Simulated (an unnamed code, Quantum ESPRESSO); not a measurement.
# KI (Fm-3m): modes at Γ and the response to a field, part 3 of 3

Wanted: the vibrations of KI (Fm-3m) at Γ, by two programs.

Quantum ESPRESSO 7.5; DFT LDA, scalar-relativistic, plane waves, PseudoDojo norm-conserving pseudopotentials.

So far, mean static dielectric tensor (ions relaxed, fixed cell): step 6 (modes with the sum rule) 5.07.

### Step 10. The same in the unnamed code

The same cell goes through another code, with its own cutoff. It uses its own PAW datasets, so the potentials differ. Its k mesh is centred on Γ.

This step: DFT LDA, scalar-relativistic, plane waves, PAW (unnamed code).

Contents of input.yaml:

```yaml
crystal:
  lattice:
    - [-3.4085249999, 0.0, 3.4085249999]
    - [0.0, 3.4085249999, 3.4085249999]
    - [-3.4085249999, 3.4085249999, 0.0]
  atoms:
    - { symbol: K, position: [0.0, 0.0, 0.0] }
    - { symbol: I, position: [0.5, 0.5, 0.5] }
kpoints:
  mp_grid: { grid: [6, 6, 6] }
hamiltonian:
  xc: lda
scf:
  occupations: { method: fixed }
output:
  eigenvalues: true
phonons:
  method: dfpt
  dielectric: true
  rigid_motions: translations
```

Run with:

```sh
dft run input.yaml --threads 2 --pin off --max-ram 4096MiB --backend cpu --events-out ev --progress --plain --runs-dir out
```

Numbers of over 12 decimals in the logs are rounded to 6 here.

The program printed:

```text
Engine: dft, x86_64-unknown-linux-gnu
Pseudopotentials: kind: paw
Pseudopotential: K, paw, valence charge 9, recommended cutoff 420 eV (normal), K.paw
Pseudopotential: I, paw, valence charge 17, recommended cutoff 420 eV (normal), I.paw
Functional definition: SPW92
  exchange = slater_x
  correlation = pw_c
Crystal: 2 atoms, lattice volume = 79.201 Å³
Basis set: ecut = 420 eV, 1471 PW (Γ), exchange–correlation on 72×72×72 points (8 copies of the dense FFT grid, shifted against one another)
Bands: 17, of which v1, the nominal top of the filled ones, is band 13 counted from 1 (12 counted from 0)
Symmetry: 48 space group operations
k-points: 30 of 216 (irreducible under 8 space group operations, time reversal used)
Non-local potential: K, projectors of the file, l = 0: 3, l = 1: 2, l = 2: 2
Non-local potential: I, projectors of the file, l = 0: 2, l = 1: 2, l = 2: 2, l = 3: 2
PAW form: soft (Blöchl's): semilocal exchange-correlation on the pseudo side does not see the compensation charge
PAW frozen core: K, regenerated for the run's functional, and the local potential with it (the file was generated under x = pbe(κ = 0.804, μ = 0.219515), c = pbe(β = 0.066725))
PAW frozen core: I, regenerated for the run's functional, and the local potential with it (the file was generated under x = pbe(κ = 0.804, μ = 0.219515), c = pbe(β = 0.066725))
PAW one-centre angular grid: K, 110 points (default); XC on 64 Gauss nodes
PAW one-centre angular grid: I, 590 points (default); XC on 64 Gauss nodes
Initial density: superposition of atomic densities (neutral atoms: chi_scale 0, normalization atom), corrected by the library's trained network
Initial wavefunctions: pseudopotential atomic-orbital guess
Functional: x = slater, c = lda
SCF iter   1: F=—  HF=-8855.099894 eV  |F-HF|=—  |Δ(HF+E_count)|=         —  Δρ=4.68e-3  dr2=8.06e-3  ethr=1.77e-3  ⟨swp⟩=5.4  Hψ=2451  notcnv=0  defer=55
preconditioner: auto → none  [insulator: Δε(μ)=3.858 eV  Ē_g=13.647 eV  n_scr=14 (ndim 8)  ℏωp=15.6 eV  f_vac=0.104  ε∞_Penn≈2.3]
SCF iter   2: F=—  HF=-8855.097371 eV  |F-HF|=—  |Δ(HF+E_count)|=   2.52e-3  Δρ=2.26e-3  dr2=1.61e-3  ethr=3.10e-5  ⟨swp⟩=2.2  Hψ=1004  notcnv=0  defer=58
SCF iter   3: F=—  HF=-8855.097222 eV  |F-HF|=—  |Δ(HF+E_count)|=   1.49e-4  Δρ=3.96e-4  dr2=1.83e-4  ethr=6.20e-6  ⟨swp⟩=3.0  Hψ=893  notcnv=0  defer=58
SCF iter   4: F=—  HF=-8855.097139 eV  |F-HF|=—  |Δ(HF+E_count)|=   8.34e-5  Δρ=7.13e-5  dr2=2.48e-6  ethr=7.03e-7  ⟨swp⟩=2.6  Hψ=951  notcnv=0  defer=58
SCF iter   5: F=—  HF=-8855.097139 eV  |F-HF|=—  |Δ(HF+E_count)|=   9.21e-8  Δρ=1.07e-5  dr2=5.60e-8  ethr=9.54e-9  ⟨swp⟩=2.4  Hψ=903  notcnv=0  defer=48
SCF iter   6: F=—  HF=-8855.097139 eV  |F-HF|=—  |Δ(HF+E_count)|=   1.23e-9  Δρ=2.53e-6  dr2=5.05e-9  ethr=2.16e-10  ⟨swp⟩=2.0  Hψ=707  notcnv=0  defer=48
SCF iter   7: F=—  HF=-8855.097139 eV  |F-HF|=—  |Δ(HF+E_count)|=   2.29e-9  Δρ=3.48e-7  dr2=1.40e-10  ethr=1.94e-11  ⟨swp⟩=2.0  Hψ=900  notcnv=0  defer=47
SCF iter   8: F=-8855.097139 eV  HF=-8855.097139 eV  |F-HF|=1.82e-12  |Δ(HF+E_count)|=  6.55e-11  Δρ=3.72e-8  dr2=1.54e-12  ethr=1.00e-12  ⟨swp⟩=10.3  Hψ=3316  notcnv=0
SCF 1 converged in 8 iterations: F = -8855.097139 eV  dr2 = 1.54e-12
  greatest PAW one-centre occupation: 1.000 electrons in one spin orbital (limit 2), on the I atom at site 1 (counted from 0), in its partial waves of l = 2
NSCF: frozen V_eff on 3 k-points
DFPT response loops at Γ: preconditioner auto → none (the input reference at scf.mixing.eps_inf says where Resta's filter doesn't serve); β = 0.50; Broyden in place of MSR1
── the response to a field inside a basis, on 6×6×6 k-points: an SCF that follows is theirs, and a resumed run solves both again ──
Bands: 14, of which v1, the nominal top of the filled ones, is band 13 counted from 1 (12 counted from 0)
k-points: 28 of 216 (irreducible under 12 space group operations)
Initial density: handed on by an earlier stage of this run
Initial wavefunctions: pseudopotential atomic-orbital guess (no wavefunctions were taken with the density)
Eigensolver: Dense (28 Hₖ)
SCF iter   1: F=—  HF=-8855.096175 eV  |F-HF|=—  |Δ(HF+E_count)|=         —  Δρ=4.79e-5  dr2=3.49e-7  ethr=1.00e-1
preconditioner: auto → none  [insulator: Δε(μ)=4.118 eV  Ē_g=12.284 eV  n_scr=14 (ndim 8)  ℏωp=15.6 eV  f_vac=0.080  ε∞_Penn≈2.6]
SCF iter   2: F=-8855.096175 eV  HF=-8855.096175 eV  |F-HF|=1.71e-8  |Δ(HF+E_count)|=   6.71e-8  Δρ=2.21e-5  dr2=8.12e-8  ethr=1.34e-9
SCF 1 converged in 2 iterations: F = -8855.096175 eV  dr2 = 8.12e-8
DFPT response loops at Γ: mixed as the last ones told, above
SCF converged after 8 iterations
Free energy (F): -8855.097139 eV
Harris-Foulkes:  -8855.097139 eV  (|F-HF|=1.82e-12)
Internal energy: -8855.097139 eV  (E = F + TS)
E sigma→0 (E₀):  -8855.097139 eV
Fermi energy:    2.902204 eV
--- Per-component energies (eV) ---
  E_band       = -504.737763
  E_kinetic    = 444.326272
  E_local      = -2710.658786  (includes V_loc(G=0)·N_el)
  E_nonlocal   = -69.610075
  E_hartree    = 1287.833074
  E_xc         = -260.721504
  E_vxc        = -292.799827  (∫ρ·V_xc dr)
  E_paw        = -5403.472560  (= ΣΔE_a)
  E_vpaw       = -451.661630  (= ΣTr[D̂ρ^β])
  E_aug_tail   = 0.000064  (compensation charges beyond the density's cutoff)
  E_ewald      = -2143.832339
  E_core_change = 1.038715  (= ΣΔE_core)
  E_smearing   = -0.000000  (= −TS)
  E_closure    = 0.000000  (closes the sum)
  Σ components = -8855.097139   (vs F -8855.097139, Δ=0.00e0)
--- Band table (eV; the first three rows and the last of 30) ---
  k-point 0: bands = [... 9 lower, -7.8930, 2.9022, 2.9022, 2.9022, 6.7720, 9.1394, 9.1394, 9.1394]
  k-point 1: bands = [... 9 lower, -7.7476, 2.3625, 2.7767, 2.7767, 7.4764, 9.0882, 9.4646, 9.4646]
  k-point 2: bands = [... 9 lower, -7.5046, 1.5719, 2.5495, 2.5495, 8.1271, 9.9630, 10.2719, 10.2719]
  k-point 29: bands = [... 9 lower, -7.6986, 1.6933, 2.4601, 2.4601, 7.4036, 8.6466, 10.9689, 11.7519]
--- Phonons (Γ-DFPT): 2 representative perturbations + reference, on 30 of 216 k-points (Σ response iterations 6) ---
  k mesh reduced under 8 symmetry operations, with k and −k counted as one. Each operation leaves every solved perturbation unchanged. A smaller set is not considered because the run solves the response to a homogeneous field
  ASR residual: 2.398e-5 → 0.000e0 eV/Å²; symmetrization residual: 1.043e-6 eV/Å²
  ASR residual per site (eV/Å²): 9.98e-6 2.40e-5
  Γ frequencies (cm⁻¹): 0.00 0.00 0.00 114.92 114.92 114.92
  ε∞ (high-frequency dielectric tensor):
        3.121904    -0.000000    -0.000000
       -0.000000     3.121904    -0.000000
       -0.000000    -0.000000     3.121904
  ε⁰ (static dielectric tensor: ions relaxed, cell fixed):
        5.045480    -0.000000    -0.000000
       -0.000000     5.045480     0.000000
       -0.000000     0.000000     5.045480
  ε⁰ − ε∞ (ionic part):
        1.923577    -0.000000    -0.000000
       -0.000000     1.923577     0.000000
       -0.000000     0.000000     1.923577
  softest optical mode at Γ: 114.92 cm⁻¹; the repairs (sum rule, projections) moved no ω² at Γ by more than (0.34 cm⁻¹)²
  Born effective charges Z* (e; rows j = field, columns β = displacement):
    site 0:
         1.10548   -0.00000   -0.00000
        -0.00000    1.10548   -0.00000
         0.00000   -0.00000    1.10548
    site 1:
        -1.10548    0.00000    0.00000
         0.00000   -1.10548    0.00000
        -0.00000    0.00000   -1.10548
  Z* charge neutrality: 2.045e-6 e pre-enforcement
  solved inside a basis spanned on kpoints, on 6×6×6 k-points, its susceptibility summed on 10×10×10: ε∞ is read to err by 6.6e-3, Z* by 1.7e-2 e (field_mesh: kpoints solves on kpoints); Z* is corrected for what the basis lacks
  optical modes at Γ without the LO–TO term, one row a degenerate level:
      ω (cm⁻¹)  modes    IR ((D/Å)²/amu)
        114.92      3             2.8298
  optical modes at Γ + LO–TO along q̂ = [1.0000, 0.0000, 0.0000]:
      ω (cm⁻¹)  modes    IR ((D/Å)²/amu)
        114.92      2             1.8866
        146.09      1             0.9433
  optical modes at Γ + LO–TO along q̂ = [0.0000, 1.0000, 0.0000]:
      ω (cm⁻¹)  modes    IR ((D/Å)²/amu)
        114.92      2             1.8866
        146.09      1             0.9433
  optical modes at Γ + LO–TO along q̂ = [0.0000, 0.0000, 1.0000]:
      ω (cm⁻¹)  modes    IR ((D/Å)²/amu)
        114.92      2             1.8866
        146.09      1             0.9433
```

Wall time 14 s (2 threads of AMD EPYC 9R14 (Zen 4), shared host); peak memory 0.55 GiB.

Numbers from this step:

| Item | Value |
| --- | --- |
| gap on the k-mesh | 3.870 eV |
| sum-rule residual before enforcement | 2.40e-5 eV/Å² |
| miss of the charge sum rule | 2.05e-6 e |
| estimated error of the dielectric tensor | 0.006579 |
| estimated error of the Born charges | 0.01735 e |
| highest optical zone-centre mode (no LO-TO term) | 114.9 cm⁻¹ |
| lowest optical zone-centre mode | 114.9 cm⁻¹ |
| mean high-frequency dielectric constant | 3.122 |
| largest Born charge in size (third of the trace) | 1.105 e |
| mean static dielectric constant | 5.045 |
| highest mode moved by the LO-TO term | 146.1 cm⁻¹ |

Transverse modes. Infrared lines, with heights relative to the strongest:

| position (cm⁻¹) | label | IR intensity ((D/Å)²/amu), degenerate modes summed, relative |
| --- | --- | --- |
| 115 | T1u | 100 |

### Step 11. The two compared: QE PseudoDojo and the unnamed code, PAW

Numbers from this step:

```
root-mean-square difference : 0.13 cm⁻¹
largest difference          : 0.13 cm⁻¹
```

Frequencies side by side, by row:

| q (reciprocal lattice) | mode | QE PseudoDojo (cm⁻¹) | unnamed code, PAW (cm⁻¹) |
| --- | --- | --- | --- |
| 0 0 0 | 1 | 0 | 0 |
| 0 0 0 | 2 | 0 | 0 |
| 0 0 0 | 3 | 0 | 0 |
| 0 0 0 | 4 | 114.8 | 114.9 |
| 0 0 0 | 5 | 114.8 | 114.9 |
| 0 0 0 | 6 | 114.8 | 114.9 |

The two runs side by side. Further quantities:

| quantity | QE PseudoDojo | unnamed code, PAW |
| --- | --- | --- |
| mean ε∞ | 3.134 | 3.122 |
| largest Born charge in size (e; the first before, the second after the charge sum rule) | 1.11 | 1.105 |
| summed IR intensity ((D/Å)²/amu) | 2.842 | 2.83 |

At the zone centre the largest difference (acoustic modes at Γ apart) is 0.1 % of the highest mode.

### Step 12. Summary of results

```
space group after relaxation                                           : Fm-3m
volume per atom                                                        : 39.6 Å³
gap on the k-mesh                                                      : 3.87 eV
highest optical zone-centre mode (no LO-TO term)                       : 114.8 cm⁻¹
highest mode moved by the LO-TO term                                   : 146 cm⁻¹
mean high-frequency dielectric constant                                : 3.13
largest Born charge in size (third of the trace)                       : 1.11 e
mean static dielectric constant                                        : 5.07
imaginary optical modes at the zone centre (no q mesh in this session) : none
largest difference from the unnamed code, PAW                                    : 0.13 cm⁻¹
```

**Reading.** At the LDA level the optical modes of KI (Fm-3m) at the zone centre (no LO-TO term) lie at 115 cm⁻¹. Along the directions run, the highest mode that the macroscopic field moves lies at 146 cm⁻¹. Lattice motion raises the mean dielectric constant from 3.134 to 5.070. The Born charge of I is -1.110 e against a formal charge of -1, somewhat above it. The Lyddane-Sachs-Teller relation holds: (ωLO/ωTO)² is 1.62 and ε₀/ε∞ is 1.62. QE PseudoDojo and the unnamed code, PAW agree to 0.13 cm⁻¹ (0.1 % of the highest mode compared) on all solved modes but the acoustic ones at Γ, without the LO-TO term. These are harmonic frequencies at zero temperature: anharmonic shifts and linewidths and thermal expansion are left out. Spin-orbit coupling is left out, which can matter for the heavy elements here.

[Host names and launcher messages were left out of these logs when they were recorded.]

[Logs are printed without paths, hosts, clocks, repeated set-up lines and the standing remarks that a program may print on its own settings, such as how far it seeks lower states.]

[Hosts, paths, dates, database ids (printed as entryN), source tags and the programs' standing remarks are cut or masked in the printed files.]
